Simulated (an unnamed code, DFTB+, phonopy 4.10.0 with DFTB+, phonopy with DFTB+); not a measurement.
# AgI (Fm-3m): cheap methods against DFT phonons, part 3 of 3

Wanted: phonons of AgI (Fm-3m) from tight binding beside DFT.

unnamed code; DFT LDA, scalar-relativistic, plane waves, PAW (first level; the others are named where they enter).

So far, highest frequency (cm⁻¹): step 6 (linear response in the unnamed code, LDA) 114; step 8 (force constants by phonopy, DFTB+ GFN1-xTB) 160.

**11. Forces on displaced supercells, DFTB+ GFN1-xTB (own cell)**

Level of this step: GFN1-xTB tight binding, periodic (DFTB+).

The input, forces.py:

```python
import os
import numpy as np
from ase.io import read, write
from ase.units import Rydberg
from ase.calculators.dftb import Dftb
from glob import glob

def calculator(label):
    return Dftb(label=label, directory=label, kpts={'size': (4, 4, 4), 'gamma': True}, Hamiltonian_='xTB', Hamiltonian_Method='GFN1-xTB', Hamiltonian_SCCTolerance=1e-8, Hamiltonian_MaxSCCIterations=200, Hamiltonian_Filling='Fermi { Temperature [K] = 1160 }', Hamiltonian_Mixer='Broyden { MixingParameter = 0.1 }')

forces = []
for name in sorted(glob('POSCAR-*')):
    atoms = read(name, format='vasp')
    atoms.calc = calculator(name.replace('POSCAR', 'disp'))
    forces.append(atoms.get_forces())
    print(name, 'energy', round(atoms.get_potential_energy(), 6), 'eV  largest force', round(float(abs(forces[-1]).max()), 5), 'eV/A', flush=True)
np.save('forces.npy', np.array(forces))
```

The input, POSCAR:

```
Ag I 
 1.0000000000000000
    -3.0633479000000010    0.0000000000000000    3.0633479000000010
     0.0000000000000000    3.0633479000000010    3.0633479000000006
    -3.0633479000000010    3.0633479000000010    0.0000000000000000
 Ag  I  
   1   1
Direct
 -0.0000000000000000  0.0000000000000000 -0.0000000000000000
  0.4999999999999999  0.4999999999999999  0.5000000000000000
```

The input, displace.py:

```python
import phonopy
from phonopy.interface.calculator import read_crystal_structure, write_supercells_with_displacements
cell, info = read_crystal_structure('POSCAR', interface_mode='vasp')
ph = phonopy.Phonopy(cell, supercell_matrix=[3, 3, 3], primitive_matrix='P')
ph.generate_displacements(distance=0.03)
write_supercells_with_displacements('vasp', ph.supercell, ph.supercells_with_displacements)
ph.save('phonopy_disp.yaml')
print(len(ph.supercells_with_displacements), 'displaced supercells of', len(ph.supercell), 'atoms')
```

Started as:

```bash
python displace.py
OMP_NUM_THREADS=2 python forces.py
```

The program printed:

```text
POSCAR-001 energy -5795.969444 eV  largest force 0.04267 eV/A
POSCAR-002 energy -5795.96885 eV  largest force 0.07069 eV/A
```

The largest force components lie between 0.043 and 0.071 eV/Å.

**12. From forces to phonons, DFTB+ GFN1-xTB (own cell)**

The input, phonons.py:

```python
import numpy as np
import phonopy

ph = phonopy.load('phonopy_disp.yaml', produce_fc=False, is_nac=False)
f = np.load('forces.npy')
ph.forces = f - f.mean(axis=1, keepdims=True)
ph.produce_force_constants()
ph.symmetrize_force_constants()
ph.run_mesh([3, 3, 3], is_gamma_center=True)
m = ph.get_mesh_dict()
for q, w, x in zip(m['qpoints'], m['weights'], m['frequencies']):
    print('q', np.round(q, 4), 'weight', w, 'THz', np.round(x, 3))
ph.run_mesh([15, 15, 15], is_gamma_center=True)
ph.run_thermal_properties(temperatures=[100, 300], cutoff_frequency=0.05)
for t, F, S, C in zip(*ph.thermal_properties.thermal_properties):
    print(f'T {t:.0f} K  F {F:.3f} kJ/mol  S {S:.3f} J/K/mol  Cv {C:.3f} J/K/mol')
```

Started as:

```bash
python phonons.py
```

The program printed:

```text
<dir> DeprecationWarning: get_mesh_dict() is deprecated. Use the mesh property to access the Mesh result object; its qpoints, weights, frequencies, eigenvectors, and group_velocities attributes replace the dict keys.
  m = ph.get_mesh_dict()
q [0. 0. 0.] weight 1 THz [0.    0.    0.    1.622 1.622 1.622]
q [0.3333 0.     0.    ] weight 8 THz [1.485 1.485 1.881 1.881 2.594 3.682]
q [0.3333 0.3333 0.    ] weight 6 THz [0.873 0.873 2.226 2.551 2.551 3.292]
q [-0.3333  0.3333  0.    ] weight 12 THz [1.367 1.436 2.361 2.428 3.248 3.334]
T 100 K  F 0.061 kJ/mol  S 54.373 J/K/mol  Cv 45.073 J/K/mol
T 300 K  F -16.947 kJ/mol  S 106.950 J/K/mol  Cv 49.302 J/K/mol
```

Numbers from this step:

* share of modes beyond 3i cm⁻¹ on the dense interpolated mesh: 0
* mean frequency: 73 cm⁻¹
* Debye temperature (second moment): 145 K
* logarithmic mean frequency: 66.8 cm⁻¹
* lowest frequency on the path: -0.3709 cm⁻¹
* highest optical zone-centre mode (no LO-TO term): 54.12 cm⁻¹
* lowest optical zone-centre mode: 54.12 cm⁻¹
* lowest mode on the q mesh (acoustic ones at the zone centre apart): 29.13 cm⁻¹
* zero-point energy per atom: 13.58 meV
* heat capacity at 300 K: 24.65 J/(mol atoms K)
* vibrational entropy at 300 K: 53.49 J/(mol atoms K)

No LO-TO term; unit eigenvectors of the mass-weighted matrix. Modes at Γ, with each element's share of the kinetic energy:

```csv
mode,frequency (cm⁻¹),symmetry,Ag %,I %
1,0.0,T1u,46,54
2,0.0,T1u,46,54
3,0.0,T1u,46,54
4,54.1,T1u,54,46
5,54.1,T1u,54,46
6,54.1,T1u,54,46
```

Frequencies (cm⁻¹) at each irreducible wavevector; negative means imaginary. Frequencies by wavevector:

```csv
q (fractions),star,mode 1,mode 2,mode 3,mode 4,mode 5,mode 6
0 0 0,1,0,0,0,54.12,54.12,54.12
0.3333 0 0,8,49.53,49.53,62.76,62.76,86.51,122.8
0.3333 0.3333 0,6,29.13,29.13,74.26,85.1,85.1,109.8
-0.3333 0.3333 0,12,45.59,47.89,78.75,80.98,108.4,111.2
```

Phonopy, no LO-TO term. The phonon branches at the labelled points (cm⁻¹):

```csv
point,branch 1,branch 2,branch 3,branch 4,branch 5,branch 6
Γ,0,0,0,54,54,54
halfway,22,22,78,78,78,94
X,33,33,58,91,91,120
halfway,36,43,56,90,96,118
U,44,51,65,85,106,113
jump to K,44,51,65,85,106,113
halfway,20,52,59,82,85,107
Γ,0,0,0,54,54,54
halfway,40,40,61,61,66,109
L,59,59,63,63,109,130
halfway,48,52,77,78,103,120
W,44,44,76,88,108,108
halfway,34,54,55,92,97,117
X,33,33,58,91,91,120
```

The phonon branches as a text plot (rows in cm⁻¹):

```
    127 |                                      ******
    122 |           ****                      *      **        **
    116 |         **    **                   *         *     **
    111 |        *        ******            *    **     ** **
    105 |       *        *  *   *                  *********
    100 |               *    *   *         *    *           **
     94 |      *      **      *                *              **
     89 |         *******    * *  *       *   *           *******
     84 |     * **       ****   *                      ***
     78 |    * **           *    * *     *   *       ******
     73 |     *  *        ** **  **                 **     *
     67 |   **    *            *   **   *   *      **       *
     62 |  **      **    *          *      ********          *
     57 |***         ****       ***  *******    *****         ***
     51 |   *           **  *********         **    ****    ***
     46 |                 **       *      *  *        ******
     40 |              ***  *     *         *              **  *
     35 |  *        ****     *     *     * *                 ****
     29 |        ***          *     *     *
     24 |      **              *    *   **
     19 | *   *                 *
     13 |    *                   *   ** *
      8 |   *                     *
      2 |***                       *****
         Γ           X  U|K            Γ         L        W     X
```

The phonon density of states has structure finer than the step of the table below, so its rows give means over 5 cm⁻¹, whole bins alone (the curve runs from -10 to 144 cm⁻¹). Peaks (cm⁻¹: height): Ag 55.7: 0.0587, 102.1: 0.0381; I 53.8: 0.0454, 87.6: 0.0384, 103.0: 0.0331, 114.6: 0.0619.

Phonopy on the run's constants, 17x17x17 mesh, Gaussian sigma 2.0 cm-1. The phonon density of states by wavenumber; means over each step; values in 1/cm⁻¹/cell:

```csv
wavenumber (cm⁻¹),Ag,I
-5,1.6e-5,2.1e-5
0,3.7e-4,4.1e-4
5,8.3e-4,8.5e-4
10,0.00215,0.00214
15,0.00406,0.00376
20,0.00597,0.00516
25,0.00986,0.00788
30,0.0183,0.0125
35,0.0299,0.0187
40,0.0327,0.0206
45,0.0368,0.0247
50,0.0450,0.0347
55,0.0569,0.0435
60,0.0480,0.0313
65,0.0355,0.0238
70,0.0343,0.0255
75,0.0340,0.0260
80,0.0305,0.0284
85,0.0309,0.0350
90,0.0324,0.0327
95,0.0242,0.0202
100,0.0323,0.0273
105,0.0277,0.0296
110,0.00989,0.0345
115,0.0106,0.0572
120,0.00495,0.0322
125,0.00162,0.0161
130,3.8e-4,0.00521
135,8.2e-6,1.6e-4
140,0,0
```

Harmonic thermodynamic functions per atom, summed over the density of states scaled to three modes an atom; melting is ignored. Thermodynamic functions:

```csv
T (K),F_vib (meV/atom),S (J/mol-atom/K),C_V (J/mol-atom/K)
0,13.58,0,0
50,11.02,13.12,17.31
100,0.31,27.2,22.54
200,-37.23,43.55,24.3
300,-87.85,53.49,24.65
400,-147.1,60.6,24.78
500,-212.9,66.14,24.84
600,-283.9,70.67,24.87
700,-359.2,74.5,24.89
800,-438.1,77.83,24.9
900,-520.4,80.76,24.91
1000,-605.5,83.39,24.92
```

The highest mode goes from 114 cm⁻¹ in the first level to 130 cm⁻¹, in a cell 12.0 % larger.

**13. The two compared: unnamed-code LDA and DFTB+ GFN1-xTB (own cell)**

Modes are paired by rank here, not by symmetry.

Numbers from this step:

| Property | Result |
| --- | --- |
| root-mean-square difference | 10.37 cm⁻¹ |
| largest difference | 20.37 cm⁻¹ |

The 12 of 21 modes that differ most. Frequencies side by side:

```csv
q (reciprocal lattice),mode,unnamed-code LDA (cm⁻¹),DFTB+ GFN1-xTB (own cell) (cm⁻¹)
0 0 0,4,74.49,54.12
0 0 0,5,74.49,54.12
0 0 0,6,74.49,54.12
0 0 0.3333,1,31.46,49.53
0 0 0.3333,2,31.46,49.53
0 0 0.3333,3,67.34,62.76
0 0 0.3333,5,81.8,86.51
0 0 0.3333,6,114,122.8
0 0.3333 0.3333,4,91.99,85.1
0 0.3333 0.3333,5,91.99,85.1
0 0.3333 0.3333,6,104.5,109.8
0 0.3333 -0.3333,4,75.39,80.98
```

Differences on the mesh leave out the acoustic modes at Γ and count each listed wavevector once.

The largest difference on the solved modes is 20.4 cm⁻¹, 18 % of the first level's highest frequency, between 74 and 54 cm⁻¹ as paired by rank.

**14. Forces on displaced supercells, DFTB+ GFN2-xTB**

Extended tight binding keeps a minimal basis and fitted matrix elements, to save cost against DFT; its parameters were fitted to molecules.

This step: GFN2-xTB tight binding, periodic (DFTB+ 25.1).

forces.py: that of step 11 with these lines changed.

```diff
@@ -8,3 +8,3 @@
 def calculator(label):
-    return Dftb(label=label, directory=label, kpts={'size': (4, 4, 4), 'gamma': True}, Hamiltonian_='xTB', Hamiltonian_Method='GFN1-xTB', Hamiltonian_SCCTolerance=1e-8, Hamiltonian_MaxSCCIterations=200, Hamiltonian_Filling='Fermi { Temperature [K] = 1160 }', Hamiltonian_Mixer='Broyden { MixingParameter = 0.1 }')
+    return Dftb(label=label, directory=label, kpts={'size': (4, 4, 4), 'gamma': True}, Hamiltonian_='xTB', Hamiltonian_Method='GFN2-xTB', Hamiltonian_SCCTolerance=1e-8, Hamiltonian_MaxSCCIterations=200, Hamiltonian_Filling='Fermi { Temperature [K] = 1160 }', Hamiltonian_Mixer='Broyden { MixingParameter = 0.1 }')
```

The input, POSCAR:

```
Ag I 
 1.0000000000000000
    -2.9496692963087381    0.0000000000000000    2.9496692963087381
    -0.0000000000000000    2.9496692963087381    2.9496692963087381
    -2.9496692963087381    2.9496692963087381    0.0000000000000000
 Ag  I  
   1   1
Direct
  0.0000000000000000 -0.0000000000000000  0.0000000000000000
  0.4999999999999999  0.4999999999999999  0.4999999999999998
```

displace.py is that of step 11.

Started as:

```bash
python displace.py
OMP_NUM_THREADS=2 python forces.py
```

The program printed:

```text
POSCAR-001 energy -5769.675281 eV  largest force 0.08736 eV/A
POSCAR-002 energy -5769.674437 eV  largest force 0.12815 eV/A
```

The largest force components lie between 0.087 and 0.13 eV/Å.

**15. Force constants by phonopy, DFTB+ GFN2-xTB**

phonons.py is that of step 12.

Started as:

```bash
python phonons.py
```

The program printed:

```text
<dir> DeprecationWarning: get_mesh_dict() is deprecated. Use the mesh property to access the Mesh result object; its qpoints, weights, frequencies, eigenvectors, and group_velocities attributes replace the dict keys.
  m = ph.get_mesh_dict()
q [0. 0. 0.] weight 1 THz [-0.    -0.     0.     4.071  4.071  4.071]
q [0.3333 0.     0.    ] weight 8 THz [2.104 2.104 2.713 3.467 3.467 4.447]
q [0.3333 0.3333 0.    ] weight 6 THz [1.278 1.278 2.308 4.132 4.35  4.35 ]
q [-0.3333  0.3333  0.    ] weight 12 THz [1.311 2.171 2.592 3.707 4.191 4.56 ]
T 100 K  F 1.881 kJ/mol  S 40.562 J/K/mol  Cv 41.352 J/K/mol
T 300 K  F -12.093 kJ/mol  S 91.294 J/K/mol  Cv 48.788 J/K/mol
```

Worked out from the results:

* mean frequency: 100.7 cm⁻¹
* Debye temperature (second moment): 200 K
* logarithmic mean frequency: 91.9 cm⁻¹
* lowest frequency on the path: 0 cm⁻¹
* highest optical zone-centre mode (no LO-TO term): 135.8 cm⁻¹
* lowest optical zone-centre mode: 135.8 cm⁻¹
* lowest mode on the q mesh (acoustic ones at the zone centre apart): 42.64 cm⁻¹
* zero-point energy per atom: 18.72 meV
* heat capacity at 300 K: 24.40 J/(mol atoms K)
* vibrational entropy at 300 K: 45.68 J/(mol atoms K)

No LO-TO term; unit eigenvectors of the mass-weighted matrix. The modes at Γ (shares of kinetic energy by element, %):

```csv
mode,frequency (cm⁻¹),symmetry,Ag %,I %
1,0.0,T1u,46,54
2,0.0,T1u,46,54
3,0.0,T1u,46,54
4,135.8,T1u,54,46
5,135.8,T1u,54,46
6,135.8,T1u,54,46
```

Frequencies (cm⁻¹) at each irreducible wavevector; negative means imaginary. Frequencies by wavevector:

```csv
q (fractions),star,mode 1,mode 2,mode 3,mode 4,mode 5,mode 6
0 0 0,1,0,0,0,135.8,135.8,135.8
0.3333 0 0,8,70.18,70.18,90.5,115.7,115.7,148.3
0.3333 0.3333 0,6,42.64,42.64,76.99,137.8,145.1,145.1
-0.3333 0.3333 0,12,43.72,72.43,86.47,123.7,139.8,152.1
```

The top of the spectrum, reached at another wavevector, goes from 114 cm⁻¹ in the first level to 158 cm⁻¹ in the same cell, which was relaxed with LDA and not with GFN2-xTB.

**16. Side by side: unnamed-code LDA and DFTB+ GFN2-xTB**

Modes are paired by rank here, not by symmetry.

Worked out from the results:

```
root-mean-square difference : 39.45 cm⁻¹
largest difference          : 61.31 cm⁻¹
```

The 12 of 21 modes that differ most. Frequencies side by side:

```csv
q (reciprocal lattice),mode,unnamed-code LDA (cm⁻¹),DFTB+ GFN2-xTB (cm⁻¹)
0 0 0,4,74.49,135.8
0 0 0,5,74.49,135.8
0 0 0,6,74.49,135.8
0 0 0.3333,1,31.46,70.18
0 0 0.3333,2,31.46,70.18
0 0 0.3333,4,67.34,115.7
0 0 0.3333,6,114,148.3
0 0.3333 0.3333,4,91.99,137.8
0 0.3333 0.3333,5,91.99,145.1
0 0.3333 0.3333,6,104.5,145.1
0 0.3333 -0.3333,4,75.39,123.7
0 0.3333 -0.3333,6,109.1,152.1
```

Differences on the mesh leave out the acoustic modes at Γ and count each listed wavevector once.

The largest difference on the solved modes is 61.3 cm⁻¹, 54 % of the first level's highest frequency, between 74 and 136 cm⁻¹ as paired by rank.

**17. The ladder**

Results are set side by side.

The reference's highest value is that of its solved modes. Ladder, by row:

```csv
level,volume (Å³/atom),highest (cm⁻¹),mean of the real modes (cm⁻¹),"deepest imaginary point, path included (cm⁻¹; 0: none)",zero-point energy (eV/cell),CPU time (s)
unnamed-code LDA,25.66,114,70.5,0,0.02624,543.6
DFTB+ GFN1-xTB,25.66,160.4,91.2,-10.1,–,–
DFTB+ GFN1-xTB (own cell),28.75,129.7,73,0,0.02716,–
DFTB+ GFN2-xTB,25.66,158.5,100.7,0,0.03744,–
```

The highest mode spans 114.0 to 160.4 cm⁻¹ over the rows.

**18. Results**

| Quantity | Value |
| --- | --- |
| space group after relaxation | Fm-3m |
| volume per atom | 25.7 Å³ |
| gap on the k-mesh | 0.157 eV |
| highest optical zone-centre mode (no LO-TO term) (first level) | 74.5 cm⁻¹ |
| lowest mode on the q mesh (acoustic ones at the zone centre apart) (first level) | 29.8 cm⁻¹ |
| zero-point energy per atom (first level) | 13.1 meV |
| heat capacity at 300 K (first level) | 24.7 J/(mol atoms K) |
| highest frequency, unnamed-code LDA | 114 cm⁻¹ |
| highest frequency, DFTB+ GFN1-xTB | 160.4 cm⁻¹ |
| highest frequency, DFTB+ GFN1-xTB (own cell) | 129.7 cm⁻¹ |
| highest frequency, DFTB+ GFN2-xTB | 158.5 cm⁻¹ |

**Reading.** In the first level's cell, DFTB+ GFN1-xTB misses unnamed-code LDA by 23 %, and DFTB+ GFN2-xTB, the farthest, misses it by 35 % of its highest frequency (root mean square). Each in its own relaxed cell, DFTB+ GFN1-xTB misses unnamed-code LDA by 9.1 % of its highest frequency (root mean square). With unnamed-code LDA, AgI is stable on the wavevectors solved, and its spectrum reaches 114 cm⁻¹. Where modes are paired by rank, a crossing of modes can hide larger changes than these shares show. The relaxed volume lies over 12 % from the listed cell, so the listed entry may be faulty or another phase. On stability, DFTB+ GFN1-xTB disagrees with the reference. No LO-TO term was added to the displaced-cell results, so polar modes near Γ lack their splitting. Fitted and semiempirical models are trusted only near the systems that they were fitted to. These are harmonic frequencies at zero temperature: anharmonic shifts and linewidths and thermal expansion are left out. Spin-orbit coupling is left out, which can matter for the heavy elements here. The structure comes from a database and need not be the phase that is stable at ambient conditions.

[Host names and launcher messages were left out of these logs when they were recorded.]

[Logs are printed without paths, hosts, clocks, repeated set-up lines and the standing remarks that a program may print on its own settings, such as how far it seeks lower states.]

[Hosts, paths, dates, database ids (printed as entryN), source tags and the programs' standing remarks are cut or masked in the printed files.]
